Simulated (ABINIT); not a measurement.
## BaZrSe3 (P1): changed settings of a GW run in ABINIT

Aim: change inputs of a GW run on BaZrSe3 (P1) and see what moves.

Program: ABINIT 10.8.3. Level of theory: PBEsol and many-body steps on it, plane waves. Results are calculated unless marked as measured.

### Step 1. The starting structure

Symmetry: P1, No. 1, triclinic system. Conventional cell: a = 5.287 Å, b = 5.296 Å, c = 5.309 Å, α = 89.89°, β = 89.91°, γ = 89.96°. Ba has 12 Se at 3.63 to 3.88 Å nearest. Zr has 6 Se at 2.57 to 2.75 Å nearest. Nearest to Se lie 2 Zr at 2.61 to 2.70 Å and 4 Ba at 3.69 to 3.80 Å. Nearest to Se lie 2 Zr at 2.62 to 2.69 Å and 4 Ba at 3.63 to 3.88 Å. Nearest to Se lie 2 Zr at 2.57 to 2.75 Å and 4 Ba at 3.71 to 3.77 Å. Farther neighbours and most contacts between anions are not listed.

The cell and positions are those that the Materials Project relaxed with its own functionals (PBE, PBE+U or r2SCAN), kept fixed. Spin-orbit coupling is left out unless a step names it.

### Step 2. Screening, 2×2×2 mesh, 191 bands, screening to 122.5 eV

This step: ABINIT 10.8.3; RPA screening on PBEsol, plane waves, norm-conserving pseudopotentials.

The RPA dielectric matrix is built and inverted for each q.

Input file run.abi:

```
acell 3*1.0 Angstrom
rprim 
  5.287383000000 -0.000000000000 -0.000000000000
  0.003576000000 5.296392000000 -0.000000000000
  0.007950000000 0.010054000000 5.309462000000
ntypat 3
znucl 56 40 34
natom 5
typat 1 2 3 3 3
xred 
  0.998643000000 0.998478000000 0.998673000000
  0.476578000000 0.490069000000 0.476727000000
  0.488317000000 0.998506000000 0.502693000000
  0.983845000000 0.511636000000 0.518540000000
  0.492614000000 0.501310000000 0.993370000000
pp_dirpath "pseudos"
pseudos "Ba.upf, Zr.upf, Se.upf"
ecut 39
ngkpt 2 2 2
nshiftk 1
shiftk 0 0 0
kptopt 1
chksymbreak 0
istwfk *1
occopt 1
irdwfk 1
optdriver 3
nband 191
ecuteps 4.5
inclvkb 2
awtr 1
symchi 1
indata_prefix "in"
outdata_prefix "out"
tmpdata_prefix "tmp"
```

Command:

```console
$ OMP_NUM_THREADS=1 mpirun -n 4 abinit run.abi > log
```

The log of the run:

```text
.Version 10.8.3 of ABINIT. v10.8.2 released Aug 2026.

 Symmetries : space group P1 (#  1); Bravais aP (primitive triclinic)
[... echo of the input left out ...]
== DATASET  1 ==================================================================
-   mpi_nproc: 4, omp_nthreads: 1 (-1 if OMP is not activated)

--- !DatasetInfo
iteration_state: {dtset: 1, }
dimensions: {natom: 5, nkpt: 8, mband: 191, nsppol: 1, nspinor: 1, nspden: 1, mpw: 11685, }
cutoff_energies: {ecut:  39.0, pawecutdg:  -1.0, }
electrons: {nelect:   7.00000000E+01, charge:   0.00000000E+00, occopt:   1.00000000E+00, tsmear:   1.00000000E-02, }

 SCREENING: Calculation of the susceptibility and dielectric matrices

 Based on a program developped by R.W. Godby, V. Olevano, G. Onida, and L. Reining.
 Incorporated in ABINIT by V. Olevano, G.-M. Rignanese, and M. Torrent.
.Using double precision arithmetic ; gwpc =  8

[... cell and pseudopotentials left out ...]
--------------------------------------------------------------------------------

 ==== K-mesh for the wavefunctions ====
 Number of points in the irreducible wedge :     8
[... list of points left out ...]
 Together with  1 symmetry operations and time-reversal symmetry
 yields     8 points in the full Brillouin Zone.

 ==== Q-mesh for the screening function ====
 Number of points in the irreducible wedge :     8
[... list of points left out ...]
 Together with  1 symmetry operations and time-reversal symmetry
 yields     8 points in the full Brillouin Zone.

 setmesh: FFT mesh size selected  =    40x   40x   40
          total number of points  =        64000

 vcoul_init : cutoff-mode = AUXILIARY_FUNCTION
 q-points for optical limit:   1
     1)      0.000010    0.000020    0.000030

- screening: taking advantage of time-reversal symmetry
- Maximum band index for partially occupied states nbvw = 35
- Remaining bands to be divided among processors   nbcw = 156
- Number of bands treated by each node ~39

 Number of electrons calculated from density =   70.0000; Expected =   70.0000
 average of density, n =  0.069764
 r_s =    1.5069
 omega_plasma =   25.4783 [eV]

 calculating chi0 at frequencies [eV] :
  1    0.000000E+00    0.000000E+00
  2    0.000000E+00    2.547831E+01

--------------------------------------------------------------------------------
  q-point number  1        q = ( 0.000000, 0.000000, 0.000000) [r.l.u.]
--------------------------------------------------------------------------------
[... chi0 elements left out ...]
 For q-point:  0.000010 0.000020 0.000030
  dielectric constant =  24.4820
  dielectric constant without local fields =  31.0984

  Average fulfillment of the sum rule on Im[epsilon] for q-point    1 :     56.22  [%]
[... wings left out ...]
  q-point number  2        q = ( 0.500000, 0.000000, 0.000000) [r.l.u.]
--------------------------------------------------------------------------------
[... chi0 elements left out ...]
  Average fulfillment of the sum rule on Im[epsilon] for q-point    2 :     60.44  [%]

 [... 6 further q-points ...]
```

The job ended after 3.6 min (4 MPI ranks of Intel Xeon 6975P-C (Granite Rapids), shared host; peak memory 3.2 GiB).

Numbers from this step:

```yaml
eps_infinity_with_local_fields_on_this_mesh_along_the_program_s_q_direction: 24.48
the_same_without_local_fields: 31.10
plasma_frequency: 25.48 eV
plane_waves_in_the_screening_matrix: 461
```

Local fields lower ε∞ by 21 %. On a Γ-centred mesh this coarse the value itself is usually too large, while a short band sum pulls it down.

### Step 3. Base

The self-energy is evaluated for the states that the input lists, and the levels follow from it, in one-shot runs by the linearised quasiparticle equation.

This step: G0W0 on PBEsol, plane waves, norm-conserving pseudopotentials.

Changes to run.abi since step 2:

```diff
@@ -26,8 +26,17 @@
 irdwfk 1
-optdriver 3
+optdriver 4
 nband 191
+gwcalctyp 0
+ecutsigx 39
+symsigma 1
+nkptgw 2
+kptgw 
+  0.5000000000 0.5000000000 0.5000000000
+  0.0000000000 0.0000000000 0.0000000000
+bdgw 
+  34 37
+  34 37
 ecuteps 4.5
-inclvkb 2
-awtr 1
-symchi 1
+irdscr 1
+ppmodel 1
 indata_prefix "in"
```

The log of the run:

```text
.Version 10.8.3 of ABINIT. v10.8.2 released Aug 2026.

 Symmetries : space group P1 (#  1); Bravais aP (primitive triclinic)
[... echo of the input left out ...]
== DATASET  1 ==================================================================
-   mpi_nproc: 4, omp_nthreads: 1 (-1 if OMP is not activated)

--- !DatasetInfo
iteration_state: {dtset: 1, }
dimensions: {natom: 5, nkpt: 8, mband: 191, nsppol: 1, nspinor: 1, nspden: 1, mpw: 11685, }
cutoff_energies: {ecut:  39.0, pawecutdg:  -1.0, }
electrons: {nelect:   7.00000000E+01, charge:   0.00000000E+00, occopt:   1.00000000E+00, tsmear:   1.00000000E-02, }

 SIGMA: Calculation of the GW corrections

 Based on a program developped by R.W. Godby, V. Olevano, G. Onida, and L. Reining.
 Incorporated in ABINIT by V. Olevano, G.-M. Rignanese, and M. Torrent.
.Using double precision arithmetic ; gwpc =  8

[... cell and pseudopotentials left out ...]
--------------------------------------------------------------------------------

 ==== K-mesh for the wavefunctions ====
 Number of points in the irreducible wedge :     8
[... list of points left out ...]
 Together with  1 symmetry operations and time-reversal symmetry
 yields     8 points in the full Brillouin Zone.

 ==== Q-mesh for screening function ====
 Number of points in the irreducible wedge :     8
[... list of points left out ...]
 Together with  1 symmetry operations and time-reversal symmetry
 yields     8 points in the full Brillouin Zone.

 vcoul_init : cutoff-mode = AUXILIARY_FUNCTION
 q-points for optical limit:   1
     1)      0.000010    0.000020    0.000030
 setmesh: FFT mesh size selected  =    60x   60x   60
          total number of points  =       216000

 Number of electrons calculated from density =   70.0000; Expected =   70.0000
 average of density, n =  0.069764
 r_s =    1.5069
 omega_plasma =   25.4783 [eV]

 === KS Band Gaps ===
  >>>> For spin  1
   Minimum direct gap =   0.6981 [eV], located at k-point      :   0.0000  0.0000  0.0000
   Fundamental gap    =   0.1572 [eV], Top of valence bands at :   0.5000  0.5000  0.5000
                                       Bottom of conduction at :   0.0000  0.0000  0.0000
 SIGMA fundamental parameters:
 PLASMON POLE MODEL  1
 number of plane-waves for SigmaX                11685
 number of plane-waves for SigmaC and W            461
 number of plane-waves for wavefunctions         11685
 number of bands                                   191
 number of independent spin polarizations            1
 number of spinorial components                      1
 number of k-points in IBZ                           8
 number of q-points in IBZ                           8
 number of symmetry operations                       1
 number of k-points in BZ                            8
 number of q-points in BZ                            8
 number of frequencies for dSigma/dE                 9
 frequency step for dSigma/dE [eV]                0.25
 number of omega for Sigma on real axis              0
 max omega for Sigma on real axis  [eV]           0.00
 zcut for avoiding poles [eV]                     0.10

 EPSILON^-1 parameters (SCR file):
 dimension of the eps^-1 matrix on file            461
 dimension of the eps^-1 matrix used               461
 number of plane-waves for wavefunctions         11685
 number of bands                                   191
 number of q-points in IBZ                           8
 number of frequencies                               2
 number of real frequencies                          1
 number of imag frequencies                          1

 matrix elements of self-energy operator (all in [eV])

 Perturbative Calculation

--- !SelfEnergy_ee
iteration_state: {dtset: 1, }
kpoint     : [   0.500,    0.500,    0.500, ]
spin       : 1
KS_gap     :    2.344
QP_gap     :    3.760
Delta_QP_KS:    1.417
data: !SigmaeeData |
     Band     E0 <VxcDFT>   SigX SigC(E0)      Z dSigC/dE  Sig(E)    E-E0       E
       34   4.975 -13.664 -16.877   2.278   0.781  -0.280 -14.394  -0.730   4.245
       35   5.008 -13.676 -16.904   2.292   0.781  -0.281 -14.407  -0.731   4.278
       36   7.352 -12.842  -7.353  -4.603   0.775  -0.291 -12.156   0.686   8.038
       37   7.542 -13.631  -7.813  -4.838   0.766  -0.305 -12.880   0.752   8.294

--- !SelfEnergy_ee
iteration_state: {dtset: 1, }
kpoint     : [   0.000,    0.000,    0.000, ]
spin       : 1
KS_gap     :    0.698
QP_gap     :    2.053
Delta_QP_KS:    1.355
data: !SigmaeeData |
     Band     E0 <VxcDFT>   SigX SigC(E0)      Z dSigC/dE  Sig(E)    E-E0       E
       34   4.399 -13.893 -16.864   2.199   0.782  -0.278 -14.498  -0.604   3.795
       35   4.467 -14.053 -17.267   2.350   0.783  -0.277 -14.729  -0.676   3.792
       36   5.166 -12.570  -7.747  -3.957   0.784  -0.276 -11.891   0.679   5.845
       37   5.296 -12.656  -8.190  -3.722   0.785  -0.275 -12.073   0.583   5.879

== END DATASET(S) ==============================================================
================================================================================

 -outvars: echo values of variables after computation  --------
           etotal      0.0000000000E+00
            nband         191
             nkpt           8
          spgroup           1
 [... the other variables as echoed above ...]

 Calculation completed.
```

Wall time 34 s (4 MPI ranks); peak memory 2.6 GiB; 2.3 min of CPU time.

Numbers from this step:

```yaml
g0w0_gap_on_the_points_computed: 1.567 eV
starting_gap_on_the_mesh: 0.1573 eV
k_of_the_valence_top: 0.5, 0.5, 0.5
k_of_the_conduction_bottom: 0, 0, 0
z_at_the_valence_top: 0.781
z_at_the_conduction_bottom: 0.784
least_direct_g0w0_gap_on_the_computed_points: 2.05 eV
```

The gap on the mesh goes from 0.16 eV to 1.57 eV, a correction of +1.41 eV.

### Step 4. Coulomb singularity

Changes to run.abi since step 3:

```diff
@@ -41,2 +41,3 @@
 ppmodel 1
+gw_icutcoul 3
 indata_prefix "in"
```

The log of the run:

```text
.Version 10.8.3 of ABINIT. v10.8.2 released Aug 2026.

 Symmetries : space group P1 (#  1); Bravais aP (primitive triclinic)
[... echo of the input left out ...]
== DATASET  1 ==================================================================
-   mpi_nproc: 4, omp_nthreads: 1 (-1 if OMP is not activated)

--- !DatasetInfo
iteration_state: {dtset: 1, }
dimensions: {natom: 5, nkpt: 8, mband: 191, nsppol: 1, nspinor: 1, nspden: 1, mpw: 11685, }
cutoff_energies: {ecut:  39.0, pawecutdg:  -1.0, }
electrons: {nelect:   7.00000000E+01, charge:   0.00000000E+00, occopt:   1.00000000E+00, tsmear:   1.00000000E-02, }

 SIGMA: Calculation of the GW corrections

 Based on a program developped by R.W. Godby, V. Olevano, G. Onida, and L. Reining.
 Incorporated in ABINIT by V. Olevano, G.-M. Rignanese, and M. Torrent.
.Using double precision arithmetic ; gwpc =  8

[... cell and pseudopotentials left out ...]
--------------------------------------------------------------------------------

 ==== K-mesh for the wavefunctions ====
 Number of points in the irreducible wedge :     8
[... list of points left out ...]
 Together with  1 symmetry operations and time-reversal symmetry
 yields     8 points in the full Brillouin Zone.

 ==== Q-mesh for screening function ====
 Number of points in the irreducible wedge :     8
[... list of points left out ...]
 Together with  1 symmetry operations and time-reversal symmetry
 yields     8 points in the full Brillouin Zone.

 vcoul_init : cutoff-mode = CRYSTAL
 q-points for optical limit:   1
     1)      0.000010    0.000020    0.000030
 setmesh: FFT mesh size selected  =    60x   60x   60
          total number of points  =       216000

 Number of electrons calculated from density =   70.0000; Expected =   70.0000
[...]
number of omega for Sigma on real axis              0
 max omega for Sigma on real axis  [eV]           0.00
 zcut for avoiding poles [eV]                     0.10

 EPSILON^-1 parameters (SCR file):
 dimension of the eps^-1 matrix on file            461
 dimension of the eps^-1 matrix used               461
 number of plane-waves for wavefunctions         11685
 number of bands                                   191
 number of q-points in IBZ                           8
 number of frequencies                               2
 number of real frequencies                          1
 number of imag frequencies                          1

 matrix elements of self-energy operator (all in [eV])

 Perturbative Calculation

--- !SelfEnergy_ee
iteration_state: {dtset: 1, }
kpoint     : [   0.500,    0.500,    0.500, ]
spin       : 1
KS_gap     :    2.344
QP_gap     :    3.759
Delta_QP_KS:    1.415
data: !SigmaeeData |
     Band     E0 <VxcDFT>   SigX SigC(E0)      Z dSigC/dE  Sig(E)    E-E0       E
       34   4.975 -13.664 -16.627   2.158   0.785  -0.274 -14.296  -0.632   4.343
       35   5.008 -13.676 -16.654   2.172   0.785  -0.274 -14.309  -0.632   4.376
       36   7.352 -12.842  -7.353  -4.483   0.778  -0.285 -12.059   0.783   8.135
[...]
--- !SelfEnergy_ee
iteration_state: {dtset: 1, }
kpoint     : [   0.000,    0.000,    0.000, ]
spin       : 1
KS_gap     :    0.698
QP_gap     :    2.052
Delta_QP_KS:    1.354
data: !SigmaeeData |
     Band     E0 <VxcDFT>   SigX SigC(E0)      Z dSigC/dE  Sig(E)    E-E0       E
[...]
36   5.166 -12.570  -7.747  -3.837   0.788  -0.269 -11.793   0.777   5.943
       37   5.296 -12.656  -8.190  -3.602   0.789  -0.268 -11.975   0.681   5.977

== END DATASET(S) ==============================================================
================================================================================

 -outvars: echo values of variables after computation  --------
           etotal      0.0000000000E+00
            nband         191
             nkpt           8
          spgroup           1
 [... the other variables as echoed above ...]

 Calculation completed.
```

The job ended after 34 s (4 MPI ranks; peak memory 2.6 GiB; 2.2 min of CPU time).

Numbers from this step:

| Item | Value |
| --- | --- |
| G0W0 gap on the points computed | 1.567 eV |
| starting gap on the mesh | 0.1573 eV |
| k of the valence top | 0.5, 0.5, 0.5 |
| k of the conduction bottom | 0, 0, 0 |
| Z at the valence top | 0.785 |
| Z at the conduction bottom | 0.788 |
| least direct G0W0 gap on the computed points | 2.049 eV |

Against G0W0 in ABINIT (2×2×2 mesh, 191 bands, screening to 122.5 eV, Godby-Needs plasmon pole), the gap moves by +0.000 eV.

### Step 5. The runs together

Times are wall times on 4 MPI ranks of Intel Xeon 6975P-C (Granite Rapids), shared host, good to a factor of about two. A run's time includes the screening step that it read.

```csv
run,mesh,bands,screening cutoff (eV),DFT gap (eV),gap on the mesh (eV),direct (eV),ε∞ used,time
base,2×2×2,191,122.5,0.157,1.567,2.050,24.48,4.2 min
Coulomb singularity,2×2×2,191,122.5,0.157,1.567,2.049,24.48,4.2 min
```

### Step 6. What came out

| Quantity | Value |
| --- | --- |
| base | 1.567 eV |
| Coulomb singularity | 1.567 eV |
| known limits | not at the basis limit; exchange with frozen shells missing; no spin-orbit coupling; coarse k mesh |

**Reading.** Coulomb singularity: no change against base (keys changed: gw_icutcoul). Bands and cutoff are finite, so the gap is not at the basis limit. The miss can reach some tenths of an eV and take either sign; the mesh is an error of its own. In the G0W0 runs levels were corrected at 2 k points alone, so a gap called «on the mesh» is the least over those, and an edge elsewhere would be missed. The 2×2×2 mesh is coarse for this cell, which bears on the long-range parts of exchange and screening. The norm-conserving file of at least one element keeps a d shell over frozen s and p shells of the same row. Exchange with those shells is missing from the self-energy, an error of 0.3 to 0.9 eV in cases checked, whose sign depends on which edge lies on those atoms. The many-body steps are scalar-relativistic: spin-orbit coupling is not in them.

[Paths, hosts, dates, memory and timing lines, banners, echoed tables and standing remarks are left out of the program output.]

[Logs are printed without paths, hosts, clocks, repeated set-up lines and the standing remarks that a program may print on its own settings, such as how far it seeks lower states.]

[Runs of the session that timed out or met a known fault of the program may be left out.]

[Hosts, paths, dates, database ids (printed as entryN), source tags and the programs' standing remarks are cut or masked in the printed files.]

[G0W0 gaps are taken among the corrected bands and points alone; a level outside them can change the order at an edge.]

[Where the unnamed code stands beside ABINIT at settings called matched, ABINIT's density can come from a denser mesh and the files from another edition; pairs whose starting gaps differed by over 0.03 eV were left out, so agreement reads better than it is.]
